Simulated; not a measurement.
## The ZnS/ZnSe superlattice along [001]: levels across the interface

Aim: core levels and layer-resolved states across the ZnS/ZnSe superlattice along [001].

Main program and level: unnamed code; DFT, LDA, plane-wave PAW, default files, scalar-relativistic.

## 1. The structure

The cell holds 16 atoms: 8 Zn, 4 S and 4 Se. Cell: a = 3.821 Å, b = 3.821 Å, c = 22.723 Å, α = 90.0°, β = 90.0°, γ = 90.0°. It derives from ZnS and ZnSe. How the cell was made: superlattice; lower half ZnS; upper half ZnSe; 8 atomic planes a side; in-plane lattice 5.404 Å as the cubic edge; in-plane lattice (Å): 5.404. The structure's axis is c.

## 2. Relaxation

Atoms near a foreign or missing neighbour move off the ideal sites, so they are relaxed first.

File input.yaml:

```yaml
crystal:
  lattice:
    - [3.8212050455, 0.0, 0.0]
    - [0.0, 3.8212050455, 0.0]
    - [0.0, 0.0, 22.72312]
  atoms:
    - { symbol: Zn, position: [0.0, 0.0, 0.0] }
    - { symbol: S, position: [0.5, 0.0, 0.0594548636] }
    - { symbol: Zn, position: [0.5, 0.5, 0.1189097272] }
    - { symbol: S, position: [0.0, 0.5, 0.1783645908] }
    - { symbol: Zn, position: [0.0, 0.0, 0.2378194544] }
    - { symbol: S, position: [0.5, 0.0, 0.297274318] }
    - { symbol: Zn, position: [0.5, 0.5, 0.3567291816] }
    - { symbol: S, position: [0.0, 0.5, 0.4161840451] }
    - { symbol: Zn, position: [0.0, 0.0, 0.4756389087] }
    - { symbol: Se, position: [0.5, 0.0, 0.5411840451] }
    - { symbol: Zn, position: [0.5, 0.5, 0.6067291816] }
    - { symbol: Se, position: [0.0, 0.5, 0.672274318] }
    - { symbol: Zn, position: [0.0, 0.0, 0.7378194544] }
    - { symbol: Se, position: [0.5, 0.0, 0.8033645908] }
    - { symbol: Zn, position: [0.5, 0.5, 0.8689097272] }
    - { symbol: Se, position: [0.0, 0.5, 0.9344548636] }
kpoints:
  mp_grid: { grid: [6, 6, 1] }
scf:
  occupations: { method: fermi_dirac, width: 0.02 }
  n_extra_bands: 16
hamiltonian:
  xc: lda
  pseudopotentials: { kind: paw }
output:
  forces: true
relax:
  f_tol: 0.03
  max_steps: 40
  cell: { fix: [a, b, angles] }
```

On the command line:

```bash
$ dft run input.yaml --threads 3 --pin off --max-ram 8192MiB --backend cpu --events-out ev --progress --plain --runs-dir out
```

Numbers of over 12 decimals in the logs are rounded to 6 here.

The program printed:

```text
scf.n_extra_bands = 16 over 92 filled bands (N_el = 184.0): the run solves 108 bands
Engine: dft, x86_64-unknown-linux-gnu
Pseudopotentials: kind: paw
Pseudopotential: Zn, paw, valence charge 12, recommended cutoff 420 eV (normal), Zn.paw
Pseudopotential: S, paw, valence charge 6, recommended cutoff 420 eV (normal), S.paw
Pseudopotential: Se, paw, valence charge 16, recommended cutoff 420 eV (normal), Se.paw
Functional definition: SPW92
  exchange = slater_x
  correlation = pw_c
Crystal: 16 atoms, lattice volume = 331.794 Å³
Basis set: ecut = 420 eV, 6475 PW (Γ)
Bands: 108, of which v1, the nominal top of the filled ones, is band 92 counted from 1 (91 counted from 0)
Symmetry: 8 space group operations
Space group: P-4m2 (ITA 115), of the structure as read, at distance tolerance 6.9e-5 Å
k-points: 10 of 36
Non-local potential: Zn, projectors of the file, l = 0: 2, l = 1: 2, l = 2: 3, l = 3: 1
Non-local potential: S, projectors of the file, l = 0: 2, l = 1: 2, l = 2: 2
Non-local potential: Se, projectors of the file, l = 0: 2, l = 1: 2, l = 2: 3, l = 3: 1
PAW form: soft (Blöchl's): semilocal exchange-correlation on the pseudo side does not see the compensation charge
PAW frozen core: Zn, regenerated for the run's functional, and the local potential with it (the file was generated under x = pbe(κ = 0.804, μ = 0.219515), c = pbe(β = 0.066725))
PAW frozen core: S, regenerated for the run's functional, and the local potential with it (the file was generated under x = pbe(κ = 0.804, μ = 0.219515), c = pbe(β = 0.066725))
PAW frozen core: Se, regenerated for the run's functional, and the local potential with it (the file was generated under x = pbe(κ = 0.804, μ = 0.219515), c = pbe(β = 0.066725))
PAW one-centre angular grid: Zn, 590 points (default); XC on 64 Gauss nodes
PAW one-centre angular grid: S, 110 points (default); XC on 64 Gauss nodes
PAW one-centre angular grid: Se, 590 points (default); XC on 64 Gauss nodes
Initial density: superposition of atomic densities (neutral atoms: chi_scale 0, normalization atom), corrected by the library's trained network
Initial wavefunctions: pseudopotential atomic-orbital guess
Functional: x = slater, c = lda
SCF iter   1: F=—  HF=-50992.878435 eV  |F-HF|=—  |Δ(HF+E_count)|=         —  Δρ=6.36e-3  dr2=1.15e-1  ethr=1.77e-3  ⟨swp⟩=5.9  Hψ=4315  notcnv=0  defer=9
preconditioner: auto → Resta (q_TF=auto, 2.473 Å⁻¹)  ε∞=6.5  [insulator: Δε(μ)=1.270 eV  Ē_g=10.474 eV  σ=0.020 eV  W_gap=1.00  n_scr=96 (ndim 8)  ℏωp=24.5 eV  f_vac=0.063  D(μ)=0.00/eV (n_scr^D=0)  ε∞_Penn≈6.5]
SCF iter   2: F=—  HF=-50992.849095 eV  |F-HF|=—  |Δ(HF+E_count)|=   2.93e-2  Δρ=2.86e-3  dr2=2.84e-2  ethr=6.25e-5  ⟨swp⟩=2.7  Hψ=1909  notcnv=0  defer=89
SCF iter   3: F=—  HF=-50992.843871 eV  |F-HF|=—  |Δ(HF+E_count)|=   5.22e-3  Δρ=2.00e-3  dr2=6.65e-3  ethr=1.54e-5  ⟨swp⟩=2.0  Hψ=1722  notcnv=0  defer=89
SCF iter   4: F=—  HF=-50992.840609 eV  |F-HF|=—  |Δ(HF+E_count)|=   3.26e-3  Δρ=4.26e-4  dr2=5.12e-4  ethr=3.61e-6  ⟨swp⟩=2.0  Hψ=1695  notcnv=0  defer=89
SCF iter   5: F=—  HF=-50992.840592 eV  |F-HF|=—  |Δ(HF+E_count)|=   1.75e-5  Δρ=9.17e-5  dr2=3.61e-5  ethr=2.78e-7  ⟨swp⟩=2.6  Hψ=1756  notcnv=0  defer=89
SCF iter   6: F=—  HF=-50992.840362 eV  |F-HF|=—  |Δ(HF+E_count)|=   2.29e-4  Δρ=3.82e-5  dr2=4.17e-6  ethr=1.96e-8  ⟨swp⟩=2.1  Hψ=1581  notcnv=0  defer=89
SCF iter   7: F=—  HF=-50992.840364 eV  |F-HF|=—  |Δ(HF+E_count)|=   1.64e-6  Δρ=3.80e-5  dr2=2.84e-6  ethr=2.26e-9  ⟨swp⟩=2.0  Hψ=1911  notcnv=0  defer=89
SCF iter   8: F=-50992.840362 eV  HF=-50992.840362 eV  |F-HF|=2.02e-8  |Δ(HF+E_count)|=   1.81e-6  Δρ=5.54e-6  dr2=6.94e-8  ethr=5.43e-11  ⟨swp⟩=3.7  Hψ=4683  notcnv=0
SCF 1 converged in 8 iterations: F = -50992.840362 eV  dr2 = 6.94e-8
  greatest PAW one-centre occupation: 1.000 electrons in one spin orbital (limit 2), on the Se atom at site 13 (counted from 0), in its partial waves of l = 2
relax step   1: F+E_penalty+E_count = -50992.84036201 eV  Δ(F+E_penalty+E_count) = +0.000e0 eV  max|allowed force component| = 4.967e-2 eV/Å  Δτ_max = 0.0000 Å  P = -2.559 GPa  Ω = 331.794 Å³  fix = [a, b, alpha, beta, gamma]  reactions: a -1.749, b -1.749 GPa  (8 SCF iters, dr2 threshold 1.00e-7 eV, accepted)
Crystal: 16 atoms, lattice volume = 322.524 Å³
Basis set: ecut = 420 eV, 6321 PW (Γ)
Initial density: handed on by an earlier stage of this run
Initial wavefunctions: those handed on with the density
iter 1 solved again at ethr=1.53e-5 eV; its pass at ethr=3.10e-3 eV (dr2=2.82e-2 eV) is discarded
SCF iter   1: F=—  HF=-50993.005151 eV  |F-HF|=—  |Δ(HF+E_count)|=         —  Δρ=1.76e-3  dr2=2.86e-2  ethr=1.53e-5  ⟨swp⟩=4.6  Hψ=5649  notcnv=0  defer=2
preconditioner: auto → Resta (q_TF=auto, 2.485 Å⁻¹)  ε∞=6.4  [insulator: Δε(μ)=1.394 eV  Ē_g=10.635 eV  σ=0.020 eV  W_gap=1.00  n_scr=96 (ndim 8)  ℏωp=24.8 eV  f_vac=0.041  D(μ)=0.00/eV (n_scr^D=0)  ε∞_Penn≈6.4]
SCF iter   2: F=—  HF=-50993.001051 eV  |F-HF|=—  |Δ(HF+E_count)|=   4.10e-3  Δρ=9.68e-4  dr2=6.69e-3  ethr=1.53e-5  ⟨swp⟩=3.0  Hψ=1283  notcnv=0  defer=13
SCF iter   3: F=—  HF=-50992.999875 eV  |F-HF|=—  |Δ(HF+E_count)|=   1.18e-3  Δρ=3.17e-4  dr2=2.93e-4  ethr=3.63e-6  ⟨swp⟩=2.7  Hψ=1394  notcnv=0  defer=13
SCF iter   4: F=—  HF=-50992.999686 eV  |F-HF|=—  |Δ(HF+E_count)|=   1.89e-4  Δρ=2.78e-4  dr2=1.76e-4  ethr=1.59e-7  ⟨swp⟩=2.2  Hψ=1794  notcnv=0  defer=17
SCF iter   5: F=—  HF=-50992.999589 eV  |F-HF|=—  |Δ(HF+E_count)|=   9.70e-5  Δρ=5.21e-5  dr2=8.83e-6  ethr=9.57e-8  ⟨swp⟩=2.0  Hψ=1702  notcnv=0  defer=17
SCF iter   6: F=-50992.999589 eV  HF=-50992.999590 eV  |F-HF|=3.44e-7  |Δ(HF+E_count)|=   1.12e-6  Δρ=1.49e-5  dr2=7.48e-7  ethr=8.70e-10  ⟨swp⟩=5.1  Hψ=4406  notcnv=0
SCF 2 converged in 6 iterations: F = -50992.999589 eV  dr2 = 7.48e-7
  greatest PAW one-centre occupation: 1.000 electrons in one spin orbital (limit 2), on the Se atom at site 9 (counted from 0), in its partial waves of l = 2
relax step   2: F+E_penalty+E_count = -50992.99958946 eV  Δ(F+E_penalty+E_count) = -1.592e-1 eV  max|allowed force component| = 7.493e-2 eV/Å  Δτ_max = 0.0032 Å  P = -0.486 GPa  Ω = 322.524 Å³  energy of the carried Pulay correction = +2.802e-3 eV  fix = [a, b, alpha, beta, gamma]  reactions: a -0.142, b -0.142 GPa  (6 SCF iters, dr2 threshold 1.60e-6 eV, accepted)
Crystal: 16 atoms, lattice volume = 318.803 Å³
Basis set: ecut = 420 eV, 6233 PW (Γ)
iter 1 solved again at ethr=5.67e-6 eV; its pass at ethr=3.10e-3 eV (dr2=1.04e-2 eV) is discarded
SCF iter   1: F=—  HF=-50993.019149 eV  |F-HF|=—  |Δ(HF+E_count)|=         —  Δρ=2.11e-3  dr2=1.03e-2  ethr=5.67e-6  ⟨swp⟩=4.4  Hψ=5727  notcnv=0  defer=2
preconditioner: auto → Resta (q_TF=auto, 2.489 Å⁻¹)  ε∞=6.5  [insulator: Δε(μ)=1.497 eV  Ē_g=10.689 eV  σ=0.020 eV  W_gap=1.00  n_scr=96 (ndim 8)  ℏωp=25.0 eV  f_vac=0.041  D(μ)=0.00/eV (n_scr^D=0)  ε∞_Penn≈6.5]
SCF iter   2: F=—  HF=-50993.016666 eV  |F-HF|=—  |Δ(HF+E_count)|=   2.48e-3  Δρ=1.08e-3  dr2=2.57e-3  ethr=5.59e-6  ⟨swp⟩=2.5  Hψ=1213  notcnv=0  defer=5
SCF iter   3: F=—  HF=-50993.016165 eV  |F-HF|=—  |Δ(HF+E_count)|=   5.01e-4  Δρ=2.04e-4  dr2=1.25e-4  ethr=1.40e-6  ⟨swp⟩=2.5  Hψ=2104  notcnv=0  defer=5
SCF iter   4: F=—  HF=-50993.015909 eV  |F-HF|=—  |Δ(HF+E_count)|=   2.56e-4  Δρ=1.52e-4  dr2=5.25e-5  ethr=6.77e-8  ⟨swp⟩=2.1  Hψ=1765  notcnv=0  defer=5
SCF iter   5: F=—  HF=-50993.015886 eV  |F-HF|=—  |Δ(HF+E_count)|=   2.27e-5  Δρ=3.92e-5  dr2=5.92e-6  ethr=2.85e-8  ⟨swp⟩=2.0  Hψ=1697  notcnv=0  defer=5
SCF iter   6: F=-50993.015884 eV  HF=-50993.015885 eV  |F-HF|=8.18e-7  |Δ(HF+E_count)|=   1.02e-6  Δρ=2.00e-5  dr2=1.53e-6  ethr=8.70e-10  ⟨swp⟩=4.6  Hψ=3925  notcnv=0
SCF 3 converged in 6 iterations: F = -50993.015884 eV  dr2 = 1.53e-6
relax step   3: F+E_penalty+E_count = -50993.01588411 eV  Δ(F+E_penalty+E_count) = -1.629e-2 eV  max|allowed force component| = 1.086e-2 eV/Å  Δτ_max = 0.0307 Å  P = +0.423 GPa  Ω = 318.803 Å³  energy of the carried Pulay correction = +3.949e-3 eV  fix = [a, b, alpha, beta, gamma]  reactions: a +0.605, b +0.605 GPa  (6 SCF iters, dr2 threshold 1.60e-6 eV, accepted)
[...]
relax step   4: F+E_penalty+E_count = -50993.01590122 eV  Δ(F+E_penalty+E_count) = -1.711e-5 eV  max|allowed force component| = 1.114e-3 eV/Å  Δτ_max = 0.0025 Å  P = +0.378 GPa  Ω = 318.980 Å³  energy of the carried Pulay correction = +3.894e-3 eV  fix = [a, b, alpha, beta, gamma]  reactions: a +0.567, b +0.567 GPa  (5 SCF iters, dr2 threshold 8.63e-9 eV, accepted)
Initial wavefunctions: pseudopotential atomic-orbital guess (no wavefunctions were taken with the density)
iter 1 solved again at ethr=3.61e-8 eV; its pass at ethr=3.10e-3 eV (dr2=6.64e-5 eV) is discarded
SCF iter   1: F=—  HF=-50993.012543 eV  |F-HF|=—  |Δ(HF+E_count)|=         —  Δρ=5.69e-5  dr2=1.79e-6  ethr=3.61e-8  ⟨swp⟩=6.4  Hψ=8372  notcnv=0  defer=1
preconditioner: auto → Resta (q_TF=auto, 2.489 Å⁻¹)  ε∞=6.5  [insulator: Δε(μ)=1.514 eV  Ē_g=10.685 eV  σ=0.020 eV  W_gap=1.00  n_scr=96 (ndim 8)  ℏωp=24.9 eV  f_vac=0.043  D(μ)=0.00/eV (n_scr^D=0)  ε∞_Penn≈6.5]
SCF iter   2: F=—  HF=-50993.012300 eV  |F-HF|=—  |Δ(HF+E_count)|=   2.43e-4  Δρ=5.24e-5  dr2=3.59e-6  ethr=9.74e-10  ⟨swp⟩=2.0  Hψ=2034  notcnv=0  defer=1
SCF iter   3: F=—  HF=-50993.012299 eV  |F-HF|=—  |Δ(HF+E_count)|=   7.94e-8  Δρ=1.31e-5  dr2=1.18e-7  ethr=9.74e-10  ⟨swp⟩=2.0  Hψ=1677  notcnv=0  defer=1
SCF iter   4: F=—  HF=-50993.012299 eV  |F-HF|=—  |Δ(HF+E_count)|=   2.51e-7  Δρ=1.91e-6  dr2=1.17e-8  ethr=6.39e-11  ⟨swp⟩=2.0  Hψ=1785  notcnv=0  defer=1
SCF iter   5: F=—  HF=-50993.012299 eV  |F-HF|=—  |Δ(HF+E_count)|=   2.59e-9  Δρ=1.26e-6  dr2=1.65e-9  ethr=6.33e-12  ⟨swp⟩=2.0  Hψ=1984  notcnv=0  defer=1
SCF iter   6: F=—  HF=-50993.012299 eV  |F-HF|=—  |Δ(HF+E_count)|=   5.17e-9  Δρ=4.52e-7  dr2=3.15e-10  ethr=1.00e-12  ⟨swp⟩=2.0  Hψ=1984  notcnv=0  defer=1
SCF iter   7: F=—  HF=-50993.012299 eV  |F-HF|=—  |Δ(HF+E_count)|=    0.00e0  Δρ=2.86e-7  dr2=1.38e-10  ethr=1.00e-12  ⟨swp⟩=4.9  Hψ=4217  notcnv=0
SCF iter   8: F=-50993.012299 eV  HF=-50993.012299 eV  |F-HF|=5.82e-11  |Δ(HF+E_count)|=  5.82e-11  Δρ=1.04e-7  dr2=2.11e-11  ethr=1.00e-12  ⟨swp⟩=4.1  Hψ=3830  notcnv=0
SCF 5 converged in 8 iterations: F = -50993.012299 eV  dr2 = 2.11e-11
  greatest PAW one-centre occupation: 1.000 electrons in one spin orbital (limit 2), on the Se atom at site 11 (counted from 0), in its partial waves of l = 2
relax step   5: F+E_penalty+E_count = -50993.01229923 eV  Δ(F+E_penalty+E_count) = +3.602e-3 eV  max|allowed force component| = 1.132e-3 eV/Å  Δτ_max = 0.0000 Å  P = +0.377 GPa  Ω = 318.980 Å³  fix = [a, b, alpha, beta, gamma]  reactions: a +0.569, b +0.569 GPa  stress off target by 6.52e-3 GPa on what of the cell is left free  SCF on the basis re-selected at this cell (its energy is not comparable with the rows above)  (8 SCF iters)
basis re-selected at this cell: Δ(F+E_penalty+E_count) = +3.602e-3 eV, ΔP = -0.001 GPa vs the last step (what re-selecting the basis moved, of the pressure what is left beyond the Pulay correction that the steps carried, after the strain that the cell walked since its last selection, with what the two solves' SCF thresholds leave and, on support functions, any second-order correction that the steps lacked; it is no measure of the basis error at this ecutwfc). The dense FFT grid was sized anew with the basis: this SCF ran on 27×27×150 points, the steps before it on 27×27×160, so part of this shift can come from that change (see relax.cell in the input reference). [rest of the remark cut]
SCF converged after 8 iterations
Free energy (F): -50993.012299 eV
Harris-Foulkes:  -50993.012299 eV  (|F-HF|=5.82e-11)
Internal energy: -50993.012299 eV  (E = F + TS)
E sigma→0 (E₀):  -50993.012299 eV
Fermi energy:    7.814047 eV
--- Per-component energies (eV) ---
  E_band       = -1465.491588
  E_kinetic    = 1970.521701
  E_local      = -30623.899190  (includes V_loc(G=0)·N_el)
  E_nonlocal   = 2692.727470
  E_hartree    = 14011.335180
  E_xc         = -1890.163647
  E_vxc        = -1181.614198  (∫ρ·V_xc dr)
  E_paw        = -23629.864708  (= ΣΔE_a)
  E_vpaw       = -2345.892797  (= ΣTr[D̂ρ^β])
  E_aug_tail   = -0.005300  (compensation charges beyond the density's cutoff)
  E_ewald      = -13545.603176
  E_core_change = 21.939370  (= ΣΔE_core)
  E_smearing   = -0.000000  (= −TS)
  E_closure    = 0.000000  (closes the sum)
  Σ components = -50993.012299   (vs F -50993.012299, Δ=0.00e0)
--- Forces (eV/Å), atoms counted from 1 ---
  atom   1  Zn    -0.00000000    -0.00000000    -0.00021830
  atom   2  S     -0.00000000    -0.00000000    -0.00080020
  atom   3  Zn     0.00000000     0.00000000     0.00013759
  atom   4  S     -0.00000000    -0.00000000    -0.00030425
  atom   5  Zn     0.00000000     0.00000000    -0.00000000
  atom   6  S      0.00000000     0.00000000     0.00030425
  atom   7  Zn     0.00000000     0.00000000    -0.00013759
  atom   8  S     -0.00000000     0.00000000     0.00080020
  atom   9  Zn    -0.00000000    -0.00000000     0.00021830
  atom  10  Se     0.00000000     0.00000000     0.00113249
  atom  11  Zn     0.00000000    -0.00000000    -0.00000388
  atom  12  Se     0.00000000     0.00000000     0.00030807
  atom  13  Zn     0.00000000     0.00000000    -0.00000000
  atom  14  Se    -0.00000000    -0.00000000    -0.00030807
  atom  15  Zn     0.00000000    -0.00000000     0.00000388
  atom  16  Se    -0.00000000    -0.00000000    -0.00113249
  max |Σ_I F_I| component: 1.53e-16 eV/Å
--- Stress (GPa, compression-positive) ---
        0.568923       0.000000      -0.000000
        0.000000       0.568923       0.000000
       -0.000000       0.000000      -0.006518
  P = ⅓ Tr σ = 0.3771 GPa (3.771 kbar)
--- Relaxed structure (4 steps of the walk, 4 accepted, 1 SCFs on fresh bases) ---
  F+E_penalty+E_count = -50993.01229923 eV   max|allowed force component| = 1.132e-3 eV/Å   (the final SCF, on the basis selected at the relaxed cell)
  cell:  # Å, volume = 318.9798 Å³
    - [3.8212050455, 0.0, 0]
    - [0.0, 3.8212050455, 0.0]
    - [0, 0.0, 21.845524]
  atoms:
    - { symbol: Zn, position: [0, 0.0, 0.00141738] }
    - { symbol: S, position: [0.500000, 0.0, 0.060499] }
    - { symbol: Zn, position: [0.500000, 0.500000, 0.119680] }
    - { symbol: S, position: [0, 0.500000, 0.178743] }
    - { symbol: Zn, position: [0, 0.0, 0.237819] }
    - { symbol: S, position: [0.500000, 0.0, 0.296896] }
    - { symbol: Zn, position: [0.500000, 0.500000, 0.355959] }
    - { symbol: S, position: [0, 0.500000, 0.415140] }
    - { symbol: Zn, position: [0, 0.0, 0.474222] }
    - { symbol: Se, position: [0.500000, 0.0, 0.540195] }
    - { symbol: Zn, position: [0.500000, 0.500000, 0.605988] }
    - { symbol: Se, position: [0, 0.500000, 0.671908] }
    - { symbol: Zn, position: [0, 0.0, 0.737819] }
    - { symbol: Se, position: [0.500000, 0.0, 0.803731] }
    - { symbol: Zn, position: [0.500000, 0.500000, 0.869651] }
    - { symbol: Se, position: [0, 0.500000, 0.935444] }
```

The job ended after 59 s (3 threads of Intel Xeon at 2.80GHz (Skylake/Cascade Lake), shared host; peak memory 0.95 GiB).

Step by step:

```csv
step,energy less that of the first step (eV),largest force component (eV/Å),pressure (GPa),volume (Å³)
1,0.0000,0.0497,-2.56,331.79
2,-0.1592,0.0749,-0.49,322.52
3,-0.1755,0.0109,0.42,318.80
4,-0.1755,0.0011,0.38,318.98
5*,-0.1719,0.0011,0.38,318.98
```

Relaxation steps marked * repeat the geometry before them on a plane-wave basis chosen anew for their cell, so energy and pressure can jump there.

The run keeps the 8 symmetry operations that it works with, so distortions that break them were not tested.

```csv
cell as run,before,after,change
a (Å),3.821,3.821,+0.0 %
b (Å),3.821,3.821,+0.0 %
c (Å),22.723,21.846,-3.9 %
volume (Å³/atom),20.74,19.94,-3.9 %
```

The atoms that moved most (Å, as changes of fractional coordinates times the final cell):

```
atom     dx     dy      dz  length
 Zn1  0.000  0.000   0.031   0.031
 Zn9  0.000  0.000  -0.031   0.031
  S2  0.000  0.000   0.023   0.023
  S8  0.000  0.000  -0.023   0.023
Se16  0.000  0.000   0.022   0.022
Se10  0.000  0.000  -0.022   0.022
 Zn7  0.000  0.000  -0.017   0.017
 Zn3  0.000  0.000   0.017   0.017
```

The relaxed structure:

```cif
data_structure
_symmetry_space_group_name_H-M 'P 1'
_symmetry_Int_Tables_number 1
_cell_length_a 3.8212
_cell_length_b 3.8212
_cell_length_c 21.8455
_cell_angle_alpha 90.000
_cell_angle_beta 90.000
_cell_angle_gamma 90.000
_cell_volume 318.98
loop_
_atom_site_label
_atom_site_type_symbol
_atom_site_fract_x
_atom_site_fract_y
_atom_site_fract_z
_atom_site_occupancy
Zn1 Zn 0.00000 0.00000 0.00142 1
S2 S 0.50000 0.00000 0.06050 1
Zn3 Zn 0.50000 0.50000 0.11968 1
S4 S 0.00000 0.50000 0.17874 1
Zn5 Zn 0.00000 0.00000 0.23782 1
S6 S 0.50000 0.00000 0.29690 1
Zn7 Zn 0.50000 0.50000 0.35596 1
S8 S 0.00000 0.50000 0.41514 1
Zn9 Zn 0.00000 0.00000 0.47422 1
Se10 Se 0.50000 0.00000 0.54020 1
Zn11 Zn 0.50000 0.50000 0.60599 1
Se12 Se 0.00000 0.50000 0.67191 1
Zn13 Zn 0.00000 0.00000 0.73782 1
Se14 Se 0.50000 0.00000 0.80373 1
Zn15 Zn 0.50000 0.50000 0.86965 1
Se16 Se 0.00000 0.50000 0.93544 1
```

Numbers from this step:

```
free energy         : -50993.0123 eV
Fermi energy        : 7.814 eV
gap by band count   : 1.514 eV
symmetry operations : 8
pressure            : 0.3771 GPa
```

The relaxation ends with a largest force component of 0.0011 eV/Å.

[end of part 1 of 3]

[Logs are printed without paths, hosts, clocks, repeated set-up lines and the standing remarks that a program may print on its own settings, such as how far it seeks lower states.]

[Hosts, paths, dates, database ids (printed as entryN), source tags and the programs' standing remarks are cut or masked in the printed files.]

[Maps of the electrostatic potential energy from the program leave out the sawtooth potential of an applied field or a dipole correction, so their vacuum need not be flat; work functions include it.]
